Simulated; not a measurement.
# The vacancy V_Cd in CdS (F-43m) at charge −2, part 2 of 2

One charge state (−2) of a vacancy in CdS (F-43m), run in a cell of 54 host atoms with 1 Cd taken out.

Plane-wave PAW DFT, r2SCAN; relaxation and single points of a defect supercell at fixed charge in a uniform background.

So far: Starting point; Relaxation, r2SCAN.

## 3. Single point

Level of this step: plane-wave PAW DFT, r2SCAN; single point of a charged defect supercell on the structure relaxed with r2SCAN; PAW set soft_1.

The relaxed structure is kept and the sampling changed to a 2×2×2 shifted mesh. This run also reports how far each state near the gap is spread.

The sampling is now a 2×2×2 shifted mesh.

qm2.point/input.yaml

```yaml
crystal:
  checkpoint: "../qm2.relax.run"
  host: checkpoint
total_charge: -2
basis:
  ecutwfc: 500
  xc_grid: 2
hamiltonian:
  xc: r2scan
  pseudopotentials: { kind: paw, paw: { folder: soft_1 } }
kpoints:
  mp_grid: { grid: [2, 2, 2], shift: [0.5, 0.5, 0.5] }
scf:
  occupations: { method: fermi_dirac, width: 0.01 }
  max_iter: 100
output:
  forces: true
  eigenvalues: true
  charged_corrections:
    epsilon: 6.49
    static_epsilon: 10.34
    defect_position: [0.666667, 0.333333, 0.666667]
  eigenstates: { localisation: true }
  populations: true
  band_densities: [{ bands: [v1, v1] }, { bands: [c1, c1] }]
  write_density: true
  write_potential: true
  volumetric_format: npy
  elf: true
checkpoint:
  read: "../qm2.relax.run"
  write: "../qm2.point.run"
  compress: false
  write_wavefunctions: false
  write_every: 100000
```

Launch:

```
$ dft run input.yaml --threads 6 --pin off --max-ram 37683MiB --backend cuda --events-out ev --progress --plain --runs-dir out
```

Numbers of over 12 decimals in the logs are rounded to 6 here.

Log:

```text
[...]
crystal.checkpoint: the structure is that of <dir>, a `relax` run, at its step 5: its result, under r2scan at a charge of -2 e; 53 atoms read, 0 with a starting moment; crystal.structure_sha256 for this input is
[...]
GPU FFT provider: cuFFT
GPU libraries: cuBLAS 13.8.2, cuFFT 12.4.0, cuSOLVER 12.3.4
Crystal: 53 atoms, lattice volume = 1371.338 Å³
Basis set: ecut = 500 eV, 34717 PW (Γ), exchange–correlation on 192×192×192 points (8 copies of the dense FFT grid, shifted against one another)
Bands: 411, of which v1, the nominal top of the filled ones, is band 342 counted from 1 (341 counted from 0)
Symmetry: 1 space group operations
[...]
k-points: 4 of 8 (time reversal used)
[...]
Stability of the state it starts from, as read at its close in the unpolarized treatment: not read negative (Ritz values of 1 − χ₀K, real part plus size of imaginary part, from 0.99 to 1.0, by its mixing steps under no symmetry)
[...]
GPU buffer pool allocated for 884736 grid points (all kernels)
[...]
SCF iter   7: F=-239458.092904 eV  HF=-239458.092904 eV  |F-HF|=8.56e-9  |Δ(HF+E_count)|=   5.59e-9  Δρ=1.37e-6  dr2=3.00e-8  dr2_τ=2.00e-9  ethr=1.46e-11  ⟨swp⟩=23.5  Hψ=23740  notcnv=0
SCF 1 converged in 7 iterations: F = -239458.092904 eV  dr2 = 3.00e-8
[...]
SCF converged after 7 iterations
Free energy (F): -239458.092904 eV
[...]
Internal energy: -239458.092904 eV  (E = F + TS)
E sigma→0 (E₀):  -239458.092904 eV
Fermi energy:    7.113476 eV
[...]
--- Forces (eV/Å), atoms counted from 1 ---
  atom   1  Cd     0.02268393     0.02352369     0.01750256
  atom   2  S     -0.01976592    -0.02503597    -0.02071542
  [... 8 atoms left out ...]
  atom  11  Cd     0.01394126     0.02112144     0.02475736
  [... 10 atoms left out ...]
  atom  22  S     -0.02647214    -0.04761678    -0.04002931
  [... 1 atom left out ...]
  atom  24  S     -0.02533184    -0.03773996     0.03575059
  [... 3 atoms left out ...]
  atom  28  S     -0.02588452     0.03829611    -0.03366598
  atom  29  Cd     0.03521795     0.03967264     0.03403344
  [... 10 atoms left out ...]
  atom  40  S      0.04006012    -0.03465168    -0.02603356
  atom  41  Cd     0.03149343     0.04179564     0.02781943
  [... 3 atoms left out ...]
  atom  45  Cd     0.02393050     0.02998461     0.03247130
  [... 4 atoms left out ...]
  atom  50  Cd     0.00861468     0.02602746     0.03200385
  [... 1 atom left out ...]
  atom  52  Cd     0.00573141     0.01819975     0.02468445
  [... 1 atom left out ...]
  max |Σ_I F_I| component: 6.15e-4 eV/Å
--- Charged-cell corrections in eV (Makov–Payne, q = -2.000 e, ε = 6.490 of the electrons, 10.340 with the ions) ---
[...]
E_corr1          = +1.153618  (monopole, q²α_M/2εL)
  F Makov-Payne    = n/a  (the rows are of the electrons' constant alone; dft place-levels tells what screens the charge)
[...]
--- Band table (eV) ---
[...]
[... further k-points left out ...]
--- Löwdin populations: 53 sites ---
  site symbol       q [e]
     0     Cd     18.7170
     1      S      7.1279
  [... 8 atoms left out ...]
    10     Cd     18.7228
  [... 10 atoms left out ...]
    21      S      7.0419
  [... 1 atom left out ...]
    23      S      7.0591
  [... 3 atoms left out ...]
    27      S      7.0590
    28     Cd     18.7253
  [... 10 atoms left out ...]
    39      S      7.0602
    40     Cd     18.7252
  [... 3 atoms left out ...]
    44     Cd     18.7250
  [... 4 atoms left out ...]
    49     Cd     18.7215
  [... 1 atom left out ...]
    51     Cd     18.7227
  [... 1 atom left out ...]
  spilling = 0.007382 (of n_electrons = 684.000000)
--- Band densities, each state counted as filled ---
  window                                       electrons  max residual (eV)  cut levels
  bands: [v1, v1]                               2.000000            9.6e-10           0
  bands: [c1, c1]                               2.000000             2.6e-4           0
```

Wall time 13 s (1 × NVIDIA H100 80GB HBM3 with 6 threads of AMD EPYC 7R13 (Zen 3), shared host); peak memory 2.9 GiB.

The column dr2 measures how far the density is from self-consistency, as an energy; F and HF (Harris–Foulkes) agree once it is small.

Under r2SCAN at a 2×2×2 shifted mesh the largest force component on this structure is 0.05 eV/Å.

States next to the filling edge at the first k-point, on the run's own zero (eigenstates.tsv). The participation number counts the atoms that a state is spread over, of 53; bands count from 0.

```csv
spin,band,energy (eV),occupation,participation,largest share on,share
both,336,5.624,2.00,23.1,S22,0.10
both,337,5.784,2.00,26.4,S24,0.08
both,338,5.785,2.00,26.5,S40,0.10
both,339,5.912,2.00,4.9,S22,0.42
both,340,6.186,2.00,8.0,S24,0.26
both,341,6.187,2.00,7.9,S40,0.30
both,342,8.034,0.00,51.5,Cd15,0.03
both,343,9.198,0.00,49.4,Cd19,0.03
both,344,9.479,0.00,44.7,Cd21,0.05
both,345,9.588,0.00,34.4,Cd13,0.08
both,346,9.593,0.00,39.6,Cd31,0.06
```

Under r2SCAN at the first k-point of a 2×2×2 shifted mesh, the highest filled state is spread over 8 of 53 atoms, and the lowest empty one, 1.85 eV above it, is spread over 51 of 53 atoms.

Valence electrons by atom (Löwdin), nearest atoms first, with the excess over far atoms of the same element, which can also hold differences between inequivalent host sites (the log counts sites from 0):

```csv
atom,distance from the centre (Å),electrons,excess
S22,2.34,7.042,-0.088
S28,2.43,7.059,-0.071
S40,2.44,7.060,-0.070
S24,2.44,7.059,-0.071
Cd45,4.03,18.725,0.009
Cd29,4.04,18.725,0.009
Cd41,4.05,18.725,0.009
Cd50,4.06,18.722,0.005
```

Smooth density of the highest filled band in the ac plane at fractional y = 0.333, through the centre, with atoms of Cd within 0.45 Å of it.

Ten steps, logarithmic in the rise over the least value, from '0' (0.000 Å⁻³) to '9' (0.075 Å⁻³), each cell a mean:
```
22101110012466334554213543100000000
01001221000144324554211342001110000
00000111000012223467653101000110000
00000000111000001468987520000000000
00000000011000000246887631000000000
00000000000000000023555431000000000
20000000011110000000122211222101333
53101110023332012210000002455421456
55412332001234313432000003578863124
32202454200012113454210002579996212
31001344321100012345431001368997334
43100123322110000123443200135675455
43210001111110000011232210001232345
33200000000000000000011100000001223
41100000012210000000123200000002455
65201221023332001110013331000001356
55413443100233101222100231001110003
32113554300011001232100111001210001
01112344332100000233320000000111000
00000123444310000123432100000001110
00000001333320000001232100000000111
00000000111100000000001000000000000
00000000123430122210024300000000011
21000000135664234432135542000000012
```
Columns run along a (12.5 Å), rows up along c (12.5 Å). Atoms in or near the plane, at fractional coordinates: Cd at (0.00, 0.00), Cd at (0.00, 0.34), Cd at (0.00, 0.66), Cd at (0.34, 0.00), Cd at (0.33, 0.34), Cd at (0.35, 0.66), Cd at (0.66, 0.00), Cd at (0.66, 0.35).

Smooth density of the lowest empty band in the ac plane at fractional y = 0.333, through the centre, with atoms of Cd within 0.45 Å of it.

Ten steps, logarithmic in the rise over the least value, from '0' (0.19 × 1e-3 Å⁻³) to '9' (8.02 × 1e-3 Å⁻³), each cell a mean:
```
86454344566686431332345774653444555
66664467645666543566434555654676446
67765468864566654577754566654578744
45665446765445554456765445554456653
45555544444444544344554434444444443
66555566665555544322333222344556556
77665567776456654332111001234566645
86765445776885654443210000133456658
85454344465686443555432101234544446
55553467644555532577654211245666434
46653368864356641467765422234677641
03554346775235553036665433334466652
02455544444445554321334444344444430
44455667766666655555544555444556543
56655567875677765556655556554566645
95554346776996764335647975654456658
75453334566785664443455665654444565
77764467646777764577545777754676556
67775468864578764578754577754578754
45665446764346665346664456654356653
45566554443335555433333445555544433
66666666665555555555545666555666655
67765567775456543456644677655567754
96665446776885541024657867654456758
```
Columns run along a (12.5 Å), rows up along c (12.5 Å). Atoms in or near the plane, at fractional coordinates: Cd at (0.00, 0.00), Cd at (0.00, 0.34), Cd at (0.00, 0.66), Cd at (0.34, 0.00), Cd at (0.33, 0.34), Cd at (0.35, 0.66), Cd at (0.66, 0.00), Cd at (0.66, 0.35).

Electrostatic potential energy in the ac plane at fractional y = 0.333, through the centre, with atoms of Cd within 0.45 Å of it. With pseudopotentials it is smooth inside the atoms' cores, unlike the true potential.

Values in eV, 13 rows by 16 columns, each cell a mean:
```
-19  -6   7   6   1 -17 -16   5   7   2 -15 -17   3   7   5  -7
  6   7   8  -1   4   7   5   8   2   0   7   5   8   6  -1   7
 10  11  11   9   6   9  11  12  11   9  11  12  11  10   7   7
 -5   9  11   8  -9 -13   2  11  13  13  13  13  12  10  -1 -15
-22  -2   9   8  -4 -22 -17   6   8  11  13  13  12   9   4 -17
 -3   2   7  -2   4   1  -3   6   1  -2  11  13  12   4  -1   5
 10  10  10   7   6  10  10  10   9   5   9  12  12  10   5   8
 -1  10  10   6  -7  -4   8  11   8  -6 -11   3  11  10   1 -11
-22  -1  10   7 -13 -23 -10   8   9  -4 -22 -17   6  10   3 -19
 -8   0   7   2   3  -8  -8   6   3   4  -1  -6   5   5   3   2
 10  10  10   3   5   9   9  10   6   2   9  10  10   8   2   7
  7  11  11   9   3   5  10  11   9   3   4  10  11  10   5   1
-17   4  10   8 -12 -20  -5  10   9 -10 -21  -7   9  10   0 -20
```
Columns run along a (12.5 Å; values clipped at the 3rd and 97th percentile), rows up along c (12.5 Å). Atoms in or near the plane, at fractional coordinates: Cd at (0.00, 0.00), Cd at (0.00, 0.34), Cd at (0.00, 0.66), Cd at (0.34, 0.00), Cd at (0.33, 0.34), Cd at (0.35, 0.66), Cd at (0.66, 0.00), Cd at (0.66, 0.35).

From the caveats of place-levels on the r2SCAN run of this state at a 2×2×2 shifted mesh, each cut to its opening words:

- charge −2: it parts from the run at its places by a charge that spreads by about 2.6 Å along one vector (1.8 Å or more is wide), by its potential at epsilon 6.49, taken [...]
- charge −2: its alignment with the host at atomic sites is doubtful: the mean over the far sites moves by +0.0557 eV from their farther parts to their nearer, more than [...]

## 4. Outcome

```
charge                                                                 : −2
total moment                                                           : none, the run has no spin polarisation
energy gained in the first finished relaxation of this state as set up : 0.85 eV, from the randomly displaced start
largest displacement from the ideal sites                              : 0.20 Å
atoms nearest to the centre                                            : S 2.34, S 2.43, S 2.44, S 2.44, Cd 4.03, Cd 4.04, Cd 4.05, Cd 4.06, Cd 4.06, Cd 4.07, Cd 4.07, Cd 4.07, Cd 4.07, Cd 4.08 Å
highest filled state at the first k-point                              : spread over 8 of 53 atoms
lowest empty state at the first k-point                                : 1.85 eV above it, spread over 51 of 53 atoms
```

At charge −2 the cell relaxes by 0.85 eV from its start (a figure that depends in part on that start) in its first finished relaxation; after the last one (r2SCAN) atoms stand up to 0.20 Å from the ideal sites; at the first k-point the highest filled state is spread over 8 of 53 atoms and the lowest empty one lies 1.85 eV above it. place-levels (r2SCAN) holds charge −2 at 0 μB, and puts (−1/−2) at 0.56 eV above the valence top, with a gap of 1.54 eV. The energy fell by 0.850 eV from the randomly displaced start; against the sites as typed, S22 ends farthest off, by 0.20 Å, once the mean shift is taken out. Against a neutral run at the same places, place-levels reads the difference in charge as wide (2.61 Å where it is widest against the cell, wide from 1.76 Å); the carrier so read can be that of either run. What this leaves open: r2SCAN makes the gap too small and tends to spread out bound carriers; spin–orbit coupling, which can matter with heavy atoms, is left out.

[Logs are printed without paths, hosts, clocks, repeated set-up lines and the standing remarks that a program may print on its own settings, such as how far it seeks lower states.]

[Hosts, paths, dates, database ids (printed as entryN), source tags and the programs' standing remarks are cut or masked in the printed files.]

[A defect's name tells the site on which it was built; relaxed atoms can leave that site.]

[For some hosts the program warned that the k-mesh of the response run may be too coarse for force constants and the static dielectric constant; such warnings are not shown here.]
